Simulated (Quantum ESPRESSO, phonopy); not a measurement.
# Thermal expansion of 2H silicon carbide: extrapolation to 800 K and 200 K, and the strain on cooling from 600 to 300 K

A silicon carbide part joined to another solid at 600 K contracts as it cools, and any difference between the two contractions becomes stress. The designer needs the contraction, and often an expansion coefficient at a temperature the table does not reach. Here the coefficient of volume expansion is known at four temperatures from 300 to 600 K, and two short laws are asked for its values at 800 K and 200 K. The first attempt at one of the answers contains an error, which is found and corrected further on.

The space group P6₃mc with four atoms in the cell identifies the 2H polytype, not the 4H or 6H of commercial wafers. The coefficients are computed, and the starting structure was taken from the Crystallography Open Database.

## From lattice vibrations to a law for the expansion

In the quasi-harmonic approximation the vibrations are harmonic at each volume, with frequencies $\omega_i$ that depend on volume alone:

$$F=E(V)+\sum_i\left[\tfrac12\hbar\omega_i+k_BT\ln\left(1-e^{-\hbar\omega_i/k_BT}\right)\right].$$

With $\gamma_i=-\partial\ln\omega_i/\partial\ln V$ and the mean mode energy $\varepsilon_i$, the pressure is

$$p=-\frac{\partial F}{\partial V}=-E'(V)+\frac1V\sum_i\gamma_i\varepsilon_i .$$

Its temperature derivative at fixed volume is $\sum_i\gamma_ic_i/V=\gamma C_V/V$, where $c_i$ is the heat capacity of a mode and $\gamma$ the mean of $\gamma_i$ weighted by $c_i$. At constant pressure $\alpha_V=(\partial p/\partial T)_V/B$, with $B$ the bulk modulus, which gives Grüneisen's relation

$$\alpha_V=\frac{\gamma C_V}{BV}.$$

The Debye model replaces the true spectrum by one rising as $\omega^2$ up to a cutoff $k_B\theta/\hbar$. Per mole of atoms, with $y=\theta/T$,

$$C_V=\frac{9R}{y^3}\int_0^y\frac{x^4e^x}{(e^x-1)^2}\,dx .$$

For small $x$,

$$\frac{x^2e^x}{(e^x-1)^2}=\frac{(x/2)^2}{\sinh^2(x/2)}=1-\frac{x^2}{12}+\frac{x^4}{240}-\dots$$

Multiplying by $x^2$ and integrating term by term gives

$$C_V=\frac{9R}{y^3}\left(\frac{y^3}{3}-\frac{y^5}{60}+\frac{y^7}{1680}-\dots\right)=3R\left(1-\frac{\theta^2}{20T^2}+\frac{\theta^4}{560T^4}-\dots\right).$$

Cutting after the second term, which is reasonable above about $\theta/2$, and holding $\gamma/(BV)$ constant gives the two-term law

$$\alpha_V=\alpha_\infty-\frac{a_2}{T^2},\qquad \alpha_\infty=\frac{3R\gamma}{BV},\qquad a_2=\frac{\alpha_\infty\theta^2}{20}.$$

This is a straight line in $X=10^6/T^2$, with $T$ in kelvin.

As the crystal expands, $B$ falls faster than $V$ rises, and $\gamma$ drifts. Let $\gamma/(BV)$ change by a factor $1+\kappa T$. Dropping the product of the two small corrections leaves

$$\alpha_V=a_0+a_1T-\frac{a_2}{T^2},\qquad a_1=a_0\kappa .$$

In a fit, $a_1$ also takes up whatever the cut series left out.

For a cubic or randomly oriented body $dV/V=3\,dl/l$, so the linear strain is

$$\frac{\Delta l}{l}=\frac13\int_{T_1}^{T_2}\alpha_V\,dT .$$

| quantity | symbol | value | unit | origin |
| --- | --- | --- | --- | --- |
| upper withheld temperature | $T^*$ | 800 | K | setting of the series |
| α_V at 300 K (from the table) | $\alpha_{300}$ | 6.74 | 10⁻⁶/K | computed [1] |
| α_V at 400 K (from the table) | $\alpha_{400}$ | 9.48 | 10⁻⁶/K | computed [1] |
| α_V at 600 K (from the table) | $\alpha_{600}$ | 12.60 | 10⁻⁶/K | computed [1] |

[1] Computed: Quantum ESPRESSO runs, post-processed by phonopy 4.10.0, DFT LDA, scalar-relativistic, plane waves, GBRV ultrasoft pseudopotentials.

## The two-term line

Fitted rows; u = X less its mean, w = α_V less its mean; the sums of the last two columns are S_xx and S_xy (computed: Quantum ESPRESSO runs, post-processed by phonopy 4.10.0, DFT LDA, scalar-relativistic, plane waves, GBRV ultrasoft pseudopotentials):

| T (K) | X | α_V (10⁻⁶/K) | u | w | u² | u·w |
| --- | --- | --- | --- | --- | --- | --- |
| 300 | 11.111 | 6.74 | 5.0763 | −3.300 | 25.769 | −16.752 |
| 400 | 6.250 | 9.48 | 0.2153 | −0.560 | 0.046 | −0.121 |
| 500 | 4.000 | 11.34 | −2.0347 | 1.300 | 4.140 | −2.645 |
| 600 | 2.778 | 12.60 | −3.2567 | 2.560 | 10.606 | −8.337 |
| sum | 24.139 | 40.16 |  |  | 40.561 | −27.855 |
| mean | 6.0347 | 10.040 |  |  |  |  |

Minimising $\sum(w-bu)^2$ with respect to $b$ gives $b=\sum uw/\sum u^2$:

$$b=\frac{S_{xy}}{S_{xx}}=\frac{-27.855}{40.561}=-0.687\times10^{-6}\ \mathrm{K^{-1}}.$$

The line passes through the means, so

$$a=\bar Y-b\bar X=10.040+0.687\times6.0347=14.186,$$

in units of $10^{-6}\ \mathrm{K^{-1}}$, as are all coefficients of expansion below. This intercept is $\alpha_\infty$.

Residuals of the line, α_V less (intercept + slope × X) (arithmetic):

| X | α_V | line | residual |
| --- | --- | --- | --- |
| 11.111 | 6.74 | 6.553 | 0.187 |
| 6.250 | 9.48 | 9.892 | −0.412 |
| 4.000 | 11.34 | 11.438 | −0.098 |
| 2.778 | 12.60 | 12.278 | 0.322 |

The end rows lie above the line and the middle rows below it, so the data curve upwards against $X$. Squaring and adding the residuals, dividing by $n-2=2$ and taking the root gives the scatter $s=0.40$.

At 800 K, $X^*=10^6/800^2=1.562$, and

$$\alpha^*_2=14.186-0.687\times1.562=13.11 .$$

If the deviations were independent, the variance of a new row would be the sum of $s^2$ for the row itself, $s^2/n$ for the mean and $s^2(X^*-\bar X)^2/S_{xx}$ for the slope:

$$\sigma_{\rm pred}=0.40\sqrt{1+\frac14+\frac{(1.562-6.0347)^2}{40.561}}=0.53 .$$

The calculations are deterministic, so this is a yardstick for the misfit of the law and not a probability.

## The three-term law

Write the last term as $c_2X$, with $a_2=-10^6c_2$. Differences between the rows at 300, 400 and 600 K remove $a_0$:

$$9.48-6.74=100\,a_1+c_2(6.25-11.111),$$

$$12.60-9.48=200\,a_1+c_2(2.778-6.25).$$

Twice the first less the second removes $a_1$:

$$c_2=\frac{2\times2.740-3.120}{2(6.25-11.111)-(2.778-6.25)}=-0.3776 .$$

Then

$$a_1=\frac{3.120+0.3776\,(2.778-6.25)}{200}=0.00904\ \text{per K},$$

$$a_0=9.48-0.00904\times400+0.3776\times6.25=8.224 .$$

At 800 K and at 200 K, where $X=25$, the law gives

$$\alpha^*_3=8.224+0.00904\times800-0.3776\times1.562=14.87,$$

$$\alpha_3(200)=8.224+0.00904\times200-0.3776\times25=0.592 .$$

The two-term line at 200 K subtracts about 17 from about 14 and turns negative, roughly $-3$.

## The strain on cooling

The interval is only 300 K wide, and the room-temperature coefficient is the one usually quoted. Taking it out of the integral gives

$$\frac{\Delta l}{l}=\frac{6.74\times300}{3\times10^4}\,\%=0.0674\,\% ,$$

where $10^4$ converts parts per million to per cent.

A look back at the fitted rows contradicts this. The coefficient is 9.48 at 400 K, 11.34 at 500 K and 12.60 at 600 K, so 6.74 is the smallest value in the interval and cannot stand for its mean. The fault was to treat $\alpha_V$ as constant while it nearly doubles. The integral has to be carried out:

$$\int_{T_1}^{T_2}\alpha_V\,dT=a_0\Delta T+\frac{a_1}{2}\Delta(T^2)+a_2\Delta\!\left(\frac1T\right).$$

From 300 to 600 K this gives

$$\frac{\Delta l}{l}=\frac{8.224\times300+\tfrac12\,0.00904\,(600^2-300^2)-0.3776\times10^6\left(\tfrac1{300}-\tfrac1{600}\right)}{3\times10^4}\,\%=0.102\,\% .$$

A mean coefficient near 10 would give $10\times300/3=1000$ parts per million, or 0.10 %, in agreement.

| step | symbol | value | unit |
| --- | --- | --- | --- |
| slope | $b$ | −0.687 | 10⁻⁶/K |
| intercept α_∞ | $a$ | 14.186 | 10⁻⁶/K |
| scatter about the line | $s$ | 0.40 | 10⁻⁶/K |
| predicted α_V at 800 K, two-term law | $\alpha^*_2$ | 13.11 | 10⁻⁶/K |
| X there | $X^*$ | 1.562 | – |
| standard error of a prediction at the withheld row | $\sigma_{\rm pred}$ | 0.53 | 10⁻⁶/K |
| coefficient of X in the three-term law through 300, 400 and 600 K | $c_2$ | −0.3776 | 10⁻⁶/K |
| coefficient of T | $a_1$ | 0.00904 | 10⁻⁶/K² |
| constant term | $a_0$ | 8.224 | 10⁻⁶/K |
| predicted α_V at 800 K, three-term law | $\alpha^*_3$ | 14.87 | 10⁻⁶/K |
| predicted α_V at 200 K, three-term law | $\alpha_{3}(200)$ | 0.592 | 10⁻⁶/K |
| linear strain between 600 and 300 K | $\Delta l/l$ | 0.102 | % |

| quantity | model | reference value | unit | model less reference |
| --- | --- | --- | --- | --- |
| α_V at 800 K, two-term law | 13.11 | 14.15 (a) | 10⁻⁶/K | −1.0 (−7.3 %) |
| the same, three-term law | 14.87 | 14.15 (a) | 10⁻⁶/K | +0.72 (+5.1 %) |
| α_V at 200 K, three-term law | 0.592 | 3.18 (a) | 10⁻⁶/K | −2.59 (factor 0.19) |

(a) Full calculation of the withheld temperature, by Quantum ESPRESSO runs, post-processed by phonopy 4.10.0, DFT LDA, scalar-relativistic, plane waves, GBRV ultrasoft pseudopotentials.

## Why the laws miss

The reference values are quasi-harmonic results at the same level as the fitted rows. The comparison therefore tests the two laws, not the agreement of the calculation with nature.

At 800 K the two-term law is low by 1.0, a little under twice $\sigma_{\rm pred}$, and the three-term law is high by 0.72. Two causes could bend the data away from the straight line: a real drift of $\gamma/(BV)$, or the omitted $1/T^4$ term. Both bend it upwards, so the residuals alone cannot separate them. The wider series, taken together with the computed heat capacity, shows that both are at work.

Further members of the series, neither fitted nor withheld (outside the fitted range) (computed: Quantum ESPRESSO runs, post-processed by phonopy 4.10.0, DFT LDA, scalar-relativistic, plane waves, GBRV ultrasoft pseudopotentials):

| T (K) | α_V (10⁻⁶/K) |
| --- | --- |
| 100 | 0.51 |
| 700 | 13.49 |
| 900 | 14.66 |
| 1000 | 15.06 |
| 1100 | 15.40 |
| 1200 | 15.70 |

From 300 to 1200 K the coefficient more than doubles, while the full calculation leaves the heat capacity less than a factor of two to rise before its limit $3R$. So $\gamma/(BV)$ does grow with temperature. The growth is not steady, however. Between 1100 and 1200 K the computed coefficient rises by 0.30, and part of that is still the heat capacity approaching its limit, whereas the fitted $a_1$ alone would add 0.904. The slope fitted between 300 and 600 K, which holds both the drift there and the missing series terms, does not persist at high temperature. The term $a_1T$ keeps climbing all the same, so the overshoot grows with temperature. The better result at 800 K is no licence to go further.

The omitted term is not small either. The two-term fit implies $\theta^2=20a_2/\alpha_\infty$, or $\theta$ near 1000 K. This is somewhat low: the heat capacity of the full calculation at 300 K corresponds to a higher Debye temperature. The rows at 300 and 400 K thus lie below $\theta/2$. The ratio of the $1/T^4$ term to the $1/T^2$ term is $\theta^2/28T^2$, about 0.4 at 300 K and 0.9 at 200 K. At 200 K the cut series has lost its meaning, and the three-term law gives only a fifth of the computed value.

The strain is on firmer ground, because it needs no extrapolation: the three-term law passes only about 0.1 below the 500 K row, which it did not use. A free, randomly oriented body of 2H-SiC contracts by 0.102 % in length on cooling from 600 to 300 K. In a single crystal the strain along a given axis differs from this, since the crystal is hexagonal. LDA mostly makes lattices too stiff, which argues for a real contraction somewhat larger than the computed one.

## The next better calculation

The next step is to keep the whole Debye integral and fit $\alpha_\infty$ and $\theta$ to the same four rows. It would raise the two-term prediction at 800 K, lower the three-term one, and raise the value at 200 K, where the full integral stays positive. Far above the Debye temperature, a calculation with explicit anharmonicity would come after that, and would probably lower the expansion.

Wall times in the study that this comes from, which may hold more runs than are used here (Quantum ESPRESSO's pw.x, LDA, SiC, 4 atoms, k-mesh 12×12×6, cutoff 45 Ry), all on 8 MPI ranks of Arm Neoverse V2, shared host:

| run | runs | wall time |
| --- | --- | --- |
| cell relaxation | 7 | 9.8 to 14 s each |
| SCF | 7 | 3.7 to 4.1 s each |

[This study's Quantum ESPRESSO runs used version 7.5.]
